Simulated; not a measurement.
# Sensitivity of the G0W0 gap of LiMgBN2 (I-4m2)

Aim: change settings of a G0W0 run on LiMgBN2 (I-4m2) and see what moves.

Program: an electronic-structure code. Level of theory: G0W0 on PBE, plane waves, PAW; PAW set soft_1. Results are calculated unless marked as measured.

## (1) The structure

The structure is tetragonal, space group I-4m2 (No. 119). The conventional cell has a = 3.819 Å, b = 3.819 Å, c = 8.887 Å, α = 90.00°, β = 90.00°, γ = 90.00°. Nearest to Li lie 4 N at 2.10 Å. Mg has 4 N at 2.10 Å nearest. B has 2 N at 1.34 Å nearest. Nearest to N lie 1 B at 1.34 Å and 2 Li at 2.10 Å and 2 Mg at 2.10 Å. Farther neighbours and most contacts between anions are not listed.

As a file:

```cif
data_structure
_symmetry_space_group_name_H-M 'I-4m2'
_symmetry_Int_Tables_number 119
_cell_length_a 3.8193
_cell_length_b 3.8193
_cell_length_c 8.8870
_cell_angle_alpha 90.000
_cell_angle_beta 90.000
_cell_angle_gamma 90.000
_cell_volume 129.64
loop_
_atom_site_label
_atom_site_type_symbol
_atom_site_symmetry_multiplicity
_atom_site_Wyckoff_symbol
_atom_site_fract_x
_atom_site_fract_y
_atom_site_fract_z
_atom_site_occupancy
Li1 Li 2 d 0.50000 0.00000 0.25000 1
Mg1 Mg 2 c 0.00000 0.50000 0.25000 1
B1 B 2 b 0.50000 0.50000 0.00000 1
N1 N 4 e 0.50000 0.50000 0.15126 1
```

The cell and positions are those that the Materials Project relaxed with its own functionals (PBE, PBE+U or r2SCAN), kept fixed.

## (2) The base run: 6×6×6 mesh, 147 empty bands, screening to 100 eV, PAW set soft_1 files

G0W0 replaces the xc potential by the self-energy, built once from these orbitals. Only a window of levels is corrected, while the sums run over the empty bands that the input names. This step takes PAW set soft_1 files.

The input, input.yaml:

```yaml
crystal:
  lattice:
    - [-1.909656, 1.909656, 4.443522]
    - [1.909656, -1.909656, 4.443522]
    - [1.909656, 1.909656, -4.443522]
  atoms:
    - { symbol: Li, position: [0.25, 0.75, 0.5] }
    - { symbol: Mg, position: [0.75, 0.25, 0.5] }
    - { symbol: B, position: [0.5, 0.5, 0.0] }
    - { symbol: "N", position: [0.6512635, 0.6512635, 0.0] }
    - { symbol: "N", position: [0.3487365, 0.3487365, 0.0] }
kpoints:
  mp_grid: { grid: [6, 6, 6] }
hamiltonian:
  xc: pbe
  pseudopotentials: { kind: paw, paw: { folder: soft_1 } }
scf:
  occupations: { method: fixed }
gw:
  n_empty_bands: 147
  ecut_chi: 100
  qp_bands: [v2, c2]
  qp_kpoints: band_edges
  screening: { model: contour_deformation }
```

On the command line:

```bash
$ dft run input.yaml --threads 2 --pin off --max-ram 92160MiB --backend cuda --events-out ev --progress --plain --runs-dir out --devices 1 --max-vram 13GiB
```

Numbers of over 12 decimals in the logs are rounded to 6 here.

The log of the run:

```text
GPUs: using 1 of 1 available (devices: 1).
Engine: dft, x86_64-unknown-linux-gnu
Pseudopotentials: kind: paw
Pseudopotential: Li, paw, valence charge 3, recommended cutoff 420 eV (normal), soft_1/Li.paw
Pseudopotential: Mg, paw, valence charge 10, recommended cutoff 420 eV (normal), soft_1/Mg.paw
Pseudopotential: B, paw, valence charge 3, recommended cutoff 420 eV (normal), soft_1/B.paw
Pseudopotential: N, paw, valence charge 5, recommended cutoff 420 eV (normal), soft_1/N.paw
Functional definition: PBE
  parameter kappa = 0.804
  parameter beta = 0.066725
  exchange = pbe_x(kappa = kappa, mu = beta*pi^2/3)
  correlation = pbe_c(beta = beta)
device memory: the entry about to start is reckoned to put 0.8 GiB on a device that reports 48.4 GiB free (of which the cap on the GPU budget leaves the run 13.0 GiB)
GPU FFT provider: cuFFT
GPU libraries: cuBLAS 13.8.2, cuFFT 12.4.0, cuSOLVER 12.3.4
Crystal: 5 atoms, lattice volume = 64.818 Å³
Basis set: ecut = 420 eV, 1283 PW (Γ)
Bands: 18, of which v1, the nominal top of the filled ones, is band 13 counted from 1 (12 counted from 0)
Symmetry: 8 space group operations
Space group: I-4m2 (ITA 119), of the structure as read, at distance tolerance 4.0e-5 Å
k-points: 30 of 216 (time reversal used)
Non-local potential: Li, projectors of the file, l = 0: 3, l = 1: 2, l = 2: 1
Non-local potential: Mg, projectors of the file, l = 0: 3, l = 1: 2, l = 2: 1
Non-local potential: B, projectors of the file, l = 0: 2, l = 1: 2, l = 2: 1
Non-local potential: N, projectors of the file, l = 0: 2, l = 1: 2, l = 2: 1
PAW form: soft (Blöchl's): semilocal exchange-correlation on the pseudo side does not see the compensation charge
PAW one-centre angular grid: Li, 110 points (default); XC on 96 Gauss nodes
PAW one-centre angular grid: Mg, 110 points (default); XC on 64 Gauss nodes
PAW one-centre angular grid: B, 110 points (default); XC on 64 Gauss nodes
PAW one-centre angular grid: N, 110 points (default); XC on 64 Gauss nodes
Initial density: superposition of atomic densities (chi_scale 0.1, normalization cell, long waves kept (reshape's long-wave potential 0.02 eV rms))
Initial wavefunctions: pseudopotential atomic-orbital guess
GPU buffer pool allocated for 46656 grid points (all kernels)
GPU transforms: local potential and band sums: pruned to the plane-wave sphere, on 36×36×36
Functional: x = pbe(κ = 0.804, μ = 0.219515), c = pbe(β = 0.066725)
SCF iter   1: F=—  HF=-3059.828881 eV  |F-HF|=—  |Δ(HF+E_count)|=         —  Δρ=1.03e-1  dr2=9.26e0  ethr=3.10e-3  ⟨swp⟩=5.0  Hψ=2573  notcnv=0  defer=78
preconditioner: auto → none  [insulator: Δε(μ)=4.483 eV  Ē_g=13.483 eV  n_scr=14 (ndim 8)  ℏωp=18.4 eV  f_vac=0.001  ε∞_Penn≈2.9]
[...]
E_xc         = -187.443784
  E_vxc        = -235.019270  (∫ρ·V_xc dr)
  E_paw        = -659.439170  (= ΣΔE_a)
  E_vpaw       = -103.759028  (= ΣTr[D̂ρ^β])
  E_aug_tail   = 0.001976  (compensation charges beyond the density's cutoff)
  E_ewald      = -1115.590766
  E_smearing   = -0.000000  (= −TS)
  E_closure    = 0.000000  (closes the sum)
  Σ components = -3057.063799   (vs F -3057.063799, Δ=0.00e0)
--- Band table (eV; the first three rows and the last of 30) ---
  k-point 0: bands = [... 9 lower, 0.9908, 0.9908, 1.7554, 1.7554, 5.7089, 9.1876, 10.9443, 10.9443, ... 1 higher]
  k-point 1: bands = [... 9 lower, 0.4655, 0.7740, 1.6012, 2.1540, 6.8010, 9.9038, 10.1587, 10.3284, ... 1 higher]
  k-point 2: bands = [... 9 lower, -0.1039, 0.3499, 1.3196, 2.5437, 7.9205, 9.7445, 9.8625, 11.3534, ... 1 higher]
  k-point 29: bands = [... 9 lower, 0.2024, 0.2024, 3.1055, 3.1055, 6.6501, 9.4436, 9.6607, 9.6607, ... 1 higher]
--- G₀W₀: contour deformation, 6 samples at zero and on the imaginary axis and 3 off it, 216 q-points, 147 empty bands' worth ---
  eigenvalues of the whole cell's RPA ε∞ on this k-mesh (on a slab, of 1 + 4πα/V) = 2.6301, 2.6301, 3.5330; static W/v taken at q = 0 is 0.349514
  bands read: the sum over 160 bands ends inside a degenerate multiplet in 1 slot, whose members it reads at an even weight; the widest, k=25: bands 160 to 161 (counted from 1) at 1/2 each
  gw.qp_kpoints: band_edges: 16 of 30 stored k-points solved, in 2 passes; an edge of the gap read off the rows below is read off those points alone
    valence top: of the k-points left out ik 6 came nearest to being solved in a further pass, in band 13 (counted from 1, as in the quasiparticle table): it holds the edge there only if its correction is more favourable than any solved in that band by at least 0.525 eV; those differ by 0.225 eV
    conduction bottom: of the k-points left out ik 17 came nearest to being solved in a further pass, in band 14 (counted from 1, as in the quasiparticle table): it holds the edge there only if its correction is more favourable than any solved in that band by at least 0.826 eV; those differ by 0.615 eV
    ik  band        ε_KS         Σx   Σc(E_QP)       V_xc       Z   E_QP_lin       E_QP  E_QP is
     0    12      1.7554   -19.7874     3.0622   -15.5065  0.7684     0.5139     0.5367  root
     0    13      1.7554   -19.7874     3.0622   -15.5065  0.7684     0.5139     0.5367  root
     0    14      5.7089    -5.3691    -3.1539    -9.0578  0.8388     6.2462     6.2438  root
     0    15      9.1876    -3.8039    -3.6717    -8.1449  0.8326     9.8619     9.8570  root
     3    12      1.1916   -19.4307     3.2114   -14.8750  0.7641    -0.1851    -0.1527  root
     3    13      2.6652   -20.1006     2.7830   -16.2033  0.7775     1.5354     1.5510  root
     3    14      8.2104    -3.3284    -3.3601    -7.0668  0.8396     8.5900     8.5886  root
     3    15      8.7533    -6.5553    -3.8770   -11.6790  0.8115    10.0169    10.0000  root
[...]
29    12      3.1055   -20.6970     2.7089   -16.9939  0.7776     2.0998     2.1112  root
    29    13      3.1055   -20.6970     2.7089   -16.9939  0.7776     2.0998     2.1112  root
    29    14      6.6501    -5.0798    -3.1458    -8.7629  0.8362     7.1899     7.1873  root
    29    15      9.4436    -6.3606    -3.7985   -11.0508  0.8174    10.3450    10.3353  root
[key lines of the parts left out:]
SCF converged after 8 iterations
Free energy (F): -3057.063799 eV
Fermi energy:    3.105453 eV
```

Elapsed: 28 s, on 1 × NVIDIA H100 80GB HBM3 (shared by 6 runs) with 2 threads of AMD EPYC 7R13 (Zen 3), shared host; peak memory 1.3 GiB.

Numbers from this step:

| Property | Result |
| --- | --- |
| bands summed | 160 |
| RPA ε∞ on this mesh (eigenvalues) | 2.630, 2.630, 3.533 |
| plane waves in the screening matrix | 147 |
| q-points in the mesh | 216 |
| G0W0 gap on the mesh | 4.133 eV |
| k of the valence top | -0.5, -0.5, -0.5 |
| k of the conduction bottom | 0, 0, 0 |
| starting gap on the mesh | 2.603 eV |
| Z at the valence top | 0.7776 |
| Z at the conduction bottom | 0.8388 |
| least direct G0W0 gap on the computed points | 5.076 eV |

The gap on the mesh goes from 2.60 eV to 4.13 eV, a correction of +1.53 eV. Between the two edge states, bare exchange in place of the xc potential would open the gap by 7.39 eV, and correlation takes back 5.86 eV.

## (3) Variant: potentials

Other atomic data (norm-conserving) test the pseudisation: the cutoff goes from 420 to 1240 eV, with the same valence electrons.

This step: G0W0 on PBE, plane waves, norm-conserving pseudopotentials.

Changes to input.yaml since step 2:

```diff
@@ -15,3 +15,3 @@
   xc: pbe
-  pseudopotentials: { kind: paw, paw: { folder: soft_1 } }
+  pseudopotentials: { kind: nc }
 scf:
```

The log of the run:

```text
GPUs: using 1 of 1 available (devices: 1).
[...]
GPU FFT provider: cuFFT
GPU libraries: cuBLAS 13.8.2, cuFFT 12.4.0, cuSOLVER 12.3.4
Crystal: 5 atoms, lattice volume = 64.818 Å³
Basis set: ecut = 1240 eV, 6433 PW (Γ)
Bands: 18, of which v1, the nominal top of the filled ones, is band 13 counted from 1 (12 counted from 0)
Symmetry: 8 space group operations
[...]
k-points: 30 of 216 (time reversal used)
[...]
GPU buffer pool allocated for 216000 grid points (all kernels)
[...]
SCF iter   1: F=—  HF=-2490.947361 eV  |F-HF|=—  |Δ(HF+E_count)|=         —  Δρ=1.12e-1  dr2=9.87e0  ethr=3.10e-3  ⟨swp⟩=5.0  Hψ=2605  notcnv=0  defer=85
[...]
SCF iter   8: F=-2487.881494 eV  HF=-2487.881494 eV  |F-HF|=1.64e-9  |Δ(HF+E_count)|=   5.37e-7  Δρ=3.27e-6  dr2=5.49e-9  ethr=3.85e-10  ⟨swp⟩=11.7  Hψ=3156  notcnv=0
SCF 1 converged in 8 iterations: F = -2487.881494 eV  dr2 = 5.49e-9
[...]
0    12      1.7237   -19.7884     3.0609   -15.5084  0.7685     0.4819     0.5047  root
     0    13      1.7237   -19.7884     3.0609   -15.5084  0.7685     0.4819     0.5047  root
     0    14      5.6773    -5.3658    -3.1587    -9.0582  0.8388     6.2134     6.2111  root
     0    15      9.1487    -3.8180    -3.6813    -8.1777  0.8326     9.8320     9.8270  root
     3    12      1.1606   -19.4356     3.2093   -14.8808  0.7642    -0.2173    -0.1848  root
     3    13      2.6341   -20.1006     2.7825   -16.2015  0.7775     1.5018     1.5174  root
     3    14      8.1837    -3.3358    -3.3650    -7.0791  0.8397     8.5634     8.5620  root
     3    15      8.7249    -6.5391    -3.8838   -11.6670  0.8116     9.9859     9.9691  root
[...]
29    12      3.0757   -20.6976     2.7086   -16.9910  0.7776     2.0662     2.0777  root
    29    13      3.0757   -20.6976     2.7086   -16.9910  0.7776     2.0662     2.0777  root
    29    14      6.6139    -5.0911    -3.1508    -8.7798  0.8362     7.1543     7.1517  root
    29    15      9.4175    -6.3293    -3.8086   -11.0265  0.8175    10.3158    10.3062  root
[key lines of the parts left out:]
SCF converged after 8 iterations
Free energy (F): -2487.881494 eV
Fermi energy:    3.075679 eV
```

Run time: 57 s. Hardware: 1 × NVIDIA H100 80GB HBM3 (shared by 6 runs) with 2 threads; peak memory 1.8 GiB; 90 s of CPU time.

The G0W0 gap on the mesh is 4.133 eV.

Against the base:

| setting | base | variant |
| --- | --- | --- |
| files | PAW set soft_1 | norm-conserving |

| quantity | variant | base |
| --- | --- | --- |
| starting gap on the mesh | 2.602 | 2.603 |
| G0W0 gap on the mesh | 4.133 | 4.133 |
| least direct G0W0 gap on the computed points | 5.074 | 5.076 |
| Z at the valence top | 0.778 | 0.778 |
| Z at the conduction bottom | 0.839 | 0.839 |

## (4) Variant: potentials

This step: G0W0 on PBE, plane waves, PAW.

Changes to input.yaml since step 3:

```diff
@@ -15,3 +15,3 @@
   xc: pbe
-  pseudopotentials: { kind: nc }
+  pseudopotentials: { kind: paw, source: dft }
 scf:
```

The log of the run:

```text
GPUs: using 1 of 1 available (devices: 1).
[...]
GPU FFT provider: cuFFT
GPU libraries: cuBLAS 13.8.2, cuFFT 12.4.0, cuSOLVER 12.3.4
Crystal: 5 atoms, lattice volume = 64.818 Å³
Basis set: ecut = 870 eV, 3773 PW (Γ)
Bands: 18, of which v1, the nominal top of the filled ones, is band 13 counted from 1 (12 counted from 0)
Symmetry: 8 space group operations
[...]
k-points: 30 of 216 (time reversal used)
[...]
GPU buffer pool allocated for 157464 grid points (all kernels)
[...]
SCF iter   1: F=—  HF=-3060.019670 eV  |F-HF|=—  |Δ(HF+E_count)|=         —  Δρ=1.11e-1  dr2=9.82e0  ethr=3.10e-3  ⟨swp⟩=4.6  Hψ=2732  notcnv=0  defer=75
[...]
SCF iter   8: F=-3057.080035 eV  HF=-3057.080035 eV  |F-HF|=2.32e-9  |Δ(HF+E_count)|=   7.79e-7  Δρ=4.78e-6  dr2=9.39e-9  ethr=3.85e-10  ⟨swp⟩=10.0  Hψ=2674  notcnv=0
SCF 1 converged in 8 iterations: F = -3057.080035 eV  dr2 = 9.39e-9
[...]
0    12      1.7240   -19.7855     3.0584   -15.5079  0.7684     0.4819     0.5047  root
     0    13      1.7240   -19.7855     3.0584   -15.5079  0.7684     0.4819     0.5047  root
     0    14      5.6805    -5.3591    -3.1559    -9.0546  0.8388     6.2224     6.2201  root
     0    15      9.1498    -3.8208    -3.6778    -8.1798  0.8326     9.8360     9.8310  root
     3    12      1.1608   -19.4325     3.2081   -14.8796  0.7642    -0.2164    -0.1840  root
     3    13      2.6344   -20.0981     2.7793   -16.2030  0.7775     1.5029     1.5185  root
     3    14      8.1811    -3.3307    -3.3628    -7.0746  0.8396     8.5635     8.5621  root
     3    15      8.7270    -6.5432    -3.8764   -11.6570  0.8116     9.9810     9.9644  root
[...]
29    12      3.0754   -20.6943     2.7052   -16.9921  0.7776     2.0669     2.0784  root
    29    13      3.0754   -20.6943     2.7052   -16.9921  0.7776     2.0669     2.0784  root
    29    14      6.6186    -5.0795    -3.1510    -8.7737  0.8362     7.1645     7.1618  root
    29    15      9.4097    -6.3341    -3.7986   -11.0313  0.8175    10.3181    10.3083  root
[key lines of the parts left out:]
SCF converged after 8 iterations
Free energy (F): -3057.080035 eV
Fermi energy:    3.075401 eV
```

Wall time 52 s (1 × NVIDIA H100 80GB HBM3 (shared by 6 runs) with 2 threads); peak memory 1.6 GiB.

The G0W0 gap on the mesh is 4.142 eV.

Against the base:

| setting | base | variant |
| --- | --- | --- |
| files | PAW set soft_1 | hard PAW |

| quantity | variant | base |
| --- | --- | --- |
| starting gap on the mesh | 2.605 | 2.603 |
| G0W0 gap on the mesh | 4.142 | 4.133 |
| least direct G0W0 gap on the computed points | 5.083 | 5.076 |
| Z at the valence top | 0.778 | 0.778 |
| Z at the conduction bottom | 0.839 | 0.839 |

## (5) Variant: frequency model

A plasmon pole stands in for the full frequency dependence of the screening; this run shows what that costs in accuracy.

This step: G0W0 on PBE, plane waves, PAW; PAW set soft_1.

Changes to input.yaml since step 4:

```diff
@@ -15,3 +15,3 @@
   xc: pbe
-  pseudopotentials: { kind: paw, source: dft }
+  pseudopotentials: { kind: paw, paw: { folder: soft_1 } }
 scf:
@@ -23,2 +23,2 @@
   qp_kpoints: band_edges
-  screening: { model: contour_deformation }
+  screening: { model: godby_needs }
```

The log of the run:

```text
GPUs: using 1 of 1 available (devices: 1).
[...]
GPU FFT provider: cuFFT
GPU libraries: cuBLAS 13.8.2, cuFFT 12.4.0, cuSOLVER 12.3.4
Crystal: 5 atoms, lattice volume = 64.818 Å³
Basis set: ecut = 420 eV, 1283 PW (Γ)
Bands: 18, of which v1, the nominal top of the filled ones, is band 13 counted from 1 (12 counted from 0)
Symmetry: 8 space group operations
[...]
k-points: 30 of 216 (time reversal used)
[...]
GPU buffer pool allocated for 46656 grid points (all kernels)
[...]
SCF iter   1: F=—  HF=-3059.828881 eV  |F-HF|=—  |Δ(HF+E_count)|=         —  Δρ=1.03e-1  dr2=9.26e0  ethr=3.10e-3  ⟨swp⟩=5.0  Hψ=2573  notcnv=0  defer=78
[...]
SCF iter   8: F=-3057.063799 eV  HF=-3057.063798 eV  |F-HF|=3.36e-9  |Δ(HF+E_count)|=   5.73e-7  Δρ=2.57e-6  dr2=3.51e-9  ethr=3.85e-10  ⟨swp⟩=9.6  Hψ=2369  notcnv=0
SCF 1 converged in 8 iterations: F = -3057.063799 eV  dr2 = 3.51e-9
[...]
0    12      1.7554   -19.7874     3.0588   -15.5065  0.7868     0.5224     0.5333  root
     0    13      1.7554   -19.7874     3.0588   -15.5065  0.7868     0.5224     0.5333  root
     0    14      5.7089    -5.3691    -3.1566    -9.0578  0.8472     6.2426     6.2411  root
     0    15      9.1876    -3.8039    -3.6545    -8.1449  0.8461     9.8768     9.8742  root
     3    12      1.1916   -19.4307     3.1799   -14.8750  0.7884    -0.2037    -0.1841  root
     3    13      2.6652   -20.1006     2.8067   -16.2033  0.7919     1.5657     1.5746  root
     3    14      8.2104    -3.3284    -3.3616    -7.0668  0.8516     8.5880     8.5872  root
     3    15      8.7533    -6.5553    -3.8302   -11.6790  0.8244    10.0573    10.0469  root
[...]
29    12      3.1055   -20.6970     2.7465   -16.9939  0.7902     2.1427     2.1489  root
    29    13      3.1055   -20.6970     2.7465   -16.9939  0.7902     2.1427     2.1489  root
    29    14      6.6501    -5.0798    -3.1386    -8.7629  0.8463     7.1961     7.1945  root
    29    15      9.4436    -6.3606    -3.7678   -11.0508  0.8337    10.3737    10.3660  root
[key lines of the parts left out:]
SCF converged after 8 iterations
Free energy (F): -3057.063799 eV
Fermi energy:    3.105453 eV
```

The job ended after 99 s (1 × NVIDIA H100 80GB HBM3 (shared by 6 runs) with 2 threads; peak memory 1.6 GiB; 2.3 min of CPU time).

The G0W0 gap on the mesh is 4.092 eV.

Against the base:

| setting | base | variant |
| --- | --- | --- |
| frequency model | contour deformation | plasmon pole |

| quantity | variant | base |
| --- | --- | --- |
| starting gap on the mesh | 2.603 | 2.603 |
| G0W0 gap on the mesh | 4.092 | 4.133 |
| least direct G0W0 gap on the computed points | 5.046 | 5.076 |
| Z at the valence top | 0.790 | 0.778 |
| Z at the conduction bottom | 0.847 | 0.839 |

## (6) Summary of results

| Quantity | Value |
| --- | --- |
| base | 4.13 eV, 28 s |
| potentials | 4.13 eV, 57 s |
| potentials | 4.14 eV, 52 s |
| frequency model | 4.09 eV, 99 s |

In words: Potentials: the gap moves by +0.001 eV and the time by a factor of 2.1 (the plane-wave cutoff goes from 420 to 1240 eV). Potentials: the gap moves by +0.01 eV (the plane-wave cutoff goes from 420 to 870 eV). Frequency model: the gap moves by −0.04 eV and the time by a factor of 3.6. All runs here use a coarse mesh and modest cutoffs; they test settings and are not final values.

[Paths, hosts, dates, memory and timing lines, banners, echoed tables and standing remarks are left out of the program output.]

[Logs are printed without paths, hosts, clocks, repeated set-up lines and the standing remarks that a program may print on its own settings, such as how far it seeks lower states.]

[Runs of the session that timed out or met a known fault of the program may be left out.]

[Cells called generated may have been cut or substituted from an entry of the Crystallography Open Database or the Materials Project.]

[Hosts, paths, dates, database ids (printed as entryN), source tags and the programs' standing remarks are cut or masked in the printed files.]
